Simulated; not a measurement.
# Collinear magnetic orders of NiO, part 2 of 2

Does NiO prefer parallel or opposed moments?

Plane-wave spin-polarised DFT; first run at PBEsol with U = 6 eV on Ni d; each input names its own settings.

So far, largest site moment (μB): step 2 (run 1 (ferro +)) 1.71; step 3 (start 2: antiferro q=(0,1/2,1/2) +−) 1.71; step 4 (order 3, typed as antiferro q=(0,0,1/2) +−) 1.65.

## (5) Order 4, typed as ferro +

Level of this step: PBEsol with U = 6 eV on Ni d; plane-wave spin-polarised DFT, collinear, default PAW files, self-consistent single point.

The density is converged from the given moments; the state reached depends on that start.

An open shell under U can end in several orbital states, so this order is run again from the occupation matrices of the lowest run so far.

input.yaml reads:

```yaml
crystal:
  lattice:
    - [0.0, 2.0859016414, 2.0859016414]
    - [2.0859016414, 0.0, 2.0859016414]
    - [2.0859016414, 2.0859016414, 0.0]
  atoms:
    - { symbol: Ni, position: [0.0, 0.0, 0.0], spin: 2.0 }
    - { symbol: O, position: [0.5, 0.5, 0.5] }
magnetization:
  spin_polarized: true
kpoints:
  mp_grid: { grid: [12, 12, 12] }
hamiltonian:
  xc: pbesol
  hubbard:
    occupation_matrices:
      a0_more:
        matrix:
          - [0.9938, 0.0, 0.0, 0.0, 0.0]
          - [0.0, 0.998, 0.0, 0.0, 0.0]
          - [0.0, 0.0, 0.998, 0.0, 0.0]
          - [0.0, 0.0, 0.0, 0.9938, 0.0]
          - [0.0, 0.0, 0.0, 0.0, 0.998]
      a0_less:
        matrix:
          - [0.1632, -0.0001, -0.0001, 0.0, 0.0002]
          - [-0.0001, 0.9966, 0.0, -0.0002, 0.0]
          - [-0.0001, 0.0, 0.9966, 0.0002, 0.0]
          - [0.0, -0.0002, 0.0002, 0.1632, 0.0]
          - [0.0002, 0.0, 0.0, 0.0, 0.9966]
    sites:
      - { site: 0, l: d, u_eff: 6.0, starting_ns: [{ spin: up, occupation_matrix: a0_more }, { spin: down, occupation_matrix: a0_less }] }
scf:
  occupations: { method: fermi_dirac, width: 0.1 }
  lower_state_search: "off"
checkpoint:
  write: ground.run
  compress: false
  write_wavefunctions: false
  write_every: 100000
```

On the command line:

```
dft run input.yaml --threads 4 --pin off --max-ram 8192MiB --backend cpu --events-out ev --progress --plain --runs-dir out
```

Numbers of over 12 decimals in the logs are rounded to 6 here.

Log:

```text
[...]
Free energy (F): -6363.208141 eV
[...]
Internal energy: -6363.208137 eV  (E = F + TS)
E sigma→0 (E₀):  -6363.208139 eV
Entropy (-TS):   -0.000004 eV (-0.002 meV/atom)
Fermi energy:    14.686358 eV
[...]
--- Specified on-site occupations, and those of the state reported ---
  electrons in the specified blocks: 8.2978 specified, 8.2629 found
[...]
Occupation matrices written to <dir>
[key lines of the parts left out:]
SCF converged after 11 iterations
Magnetization: 2.0000 μB (13.0000 up, 11.0000 down)
```

It took 7.2 s on 4 threads of Intel Xeon Platinum 8259CL at 2.50GHz (Skylake/Cascade Lake), shared host; peak memory 0.6 GiB.

The run ends ferromagnetic, with moments up to 1.71 μB.

It ends on the same state as the earlier run of this order.

## (6) Start 5: antiferro q=(0,1/2,1/2) +−

An open shell under U can end in several orbital states, so this order is run again from the occupation matrices of the lowest run so far.

Changes to input.yaml since step 5:

```diff
@@ -3,6 +3,8 @@
     - [0.0, 2.0859016414, 2.0859016414]
-    - [2.0859016414, 0.0, 2.0859016414]
-    - [2.0859016414, 2.0859016414, 0.0]
+    - [4.1718032828, 0.0, 4.1718032828]
+    - [4.1718032828, 2.0859016414, 2.0859016414]
   atoms:
     - { symbol: Ni, position: [0.0, 0.0, 0.0], spin: 2.0 }
+    - { symbol: Ni, position: [0.0, 0.5, 0.0], spin: -2.0 }
+    - { symbol: O, position: [0.5, 0.0, 0.5] }
     - { symbol: O, position: [0.5, 0.5, 0.5] }
@@ -11,3 +13,3 @@
 kpoints:
-  mp_grid: { grid: [12, 12, 12] }
+  mp_grid: { grid: [12, 6, 12] }
 hamiltonian:
@@ -32,2 +34,3 @@
       - { site: 0, l: d, u_eff: 6.0, starting_ns: [{ spin: up, occupation_matrix: a0_more }, { spin: down, occupation_matrix: a0_less }] }
+      - { site: 1, l: d, u_eff: 6.0, starting_ns: [{ spin: up, occupation_matrix: a0_less }, { spin: down, occupation_matrix: a0_more }] }
 scf:
```

Log:

```text
[...]
Crystal: 4 atoms, lattice volume = 36.303 Å³
Basis set: ecut = 420 eV, 681 PW (Γ), FFT grids on a1, a2−a3, −a1+a3
Bands: 32, of which v1, the nominal top of the filled ones, is band 24 counted from 1 (23 counted from 0)
Symmetry: 2 space group operations
k-points: 436 of 864
[...]
Starting moments: Σ|m| = 4 μB on 2 of 4 sites
[...]
Free energy (F): -12726.390286 eV
[...]
Internal energy: -12726.390279 eV  (E = F + TS)
E sigma→0 (E₀):  -12726.390282 eV
Entropy (-TS):   -0.000007 eV (-0.002 meV/atom)
Fermi energy:    14.805722 eV
[...]
--- Specified on-site occupations, and those of the state reported ---
  electrons in the specified blocks: 16.5956 specified, 16.5112 found
[...]
Occupation matrices written to <dir>
[key lines of the parts left out:]
SCF converged after 11 iterations
Magnetization: 0.0000 μB (24.0000 up, 24.0000 down)
```

Run time: 9.6 s. Hardware: 4 threads; peak memory 1 GiB.

The run ends antiferromagnetic, with moments up to 1.71 μB, 6.50 meV an atom above the first run in free energy.

It ends on the same state as the earlier run of this order.

## (7) The states side by side

Lowest of the starts tried; no proof of the ground state. Ranking, by row:

```
               typed order        final state  order kept  energy over the lowest (meV an atom)  energy (meV a magnetic atom)  largest moment (μB)  net moment (μB a cell)  atoms
  antiferro q=(0,0,1/2) +-  antiferromagnetic         yes                                     0                             0                1.645                       0      4
                   ferro +      ferromagnetic         yes                                 56.79                         113.6                1.706                       2      2
antiferro q=(0,1/2,1/2) +-  antiferromagnetic         yes                                 63.29                         126.6                1.715                       0      4
```

## (8) Check by the couplings

Couplings from a run on the lowest state (constrained moments), the nearest shells, then any above a tenth of the largest J:

```
 pair  distance (Å)  mean J (meV)  range within the shell (meV)
Ni–Ni          2.95         0.623                          0.14
Ni–Ni          4.17         -9.07                             0
Ni–Ni          5.11        0.0134                             0
Ni–Ni          5.90        -0.243                             0
Ni–Ni          6.60       -0.0171                        0.0059
Ni–Ni          7.23       -0.0103                             0
Ni–Ni          7.80       -6.8e-4                             0
Ni–Ni          8.34         0.179                             0
```

With E = −Σ J e·e over ordered pairs, summed pair by pair out to 8.85 Å, the orders cost (meV a magnetic atom):

```
               typed order  self-consistent  from the couplings
  antiferro q=(0,0,1/2) +-              0.0                 0.0
                   ferro +            113.6               102.6
antiferro q=(0,1/2,1/2) +-            126.6               112.3
```

## (9) Results

```yaml
lowest_state_found: antiferromagnetic (typed antiferro q=(0,0,1/2) +−)
largest_site_moment_in_that_state: 1.65 μB
net_moment_a_cell_in_that_state: 0 μB
next_state: ferromagnetic, 114 meV a magnetic atom higher
```

In words: Of the runs that finished, the antiferromagnetic state from the start «antiferro q=(0,0,1/2) +−» lies lowest, with moments up to 1.65 μB, 114 meV a magnetic atom below the next, a ferromagnetic state. The moments on Ni change by no more than 5 % between the orders, so they keep their size. The couplings rank the orders as the self-consistent runs do; the largest miss is 14.3 meV, on an order at 127 meV.

What this leaves open: Only 3 distinct collinear end states were compared; further patterns, canted and longer-period orders are not in the ranking. The cell is a database entry; whether it is the phase that this substance takes at low temperature was not checked, so the results belong to this structure alone. The program's own search for lower states was off in the run that this rests on.

[Logs and program files are shortened in this print: banners, set-up blocks, solver, clock and traceback lines can be left out without a mark of their own.]

[Logs are printed without paths, hosts, clocks, repeated set-up lines and the standing remarks that a program may print on its own settings, such as how far it seeks lower states.]

[Hosts, paths, dates, database ids (printed as entryN), source tags and the programs' standing remarks are cut or masked in the printed files.]

[Where a cell is said to come from a database of computed structures, the database is the Materials Project.]
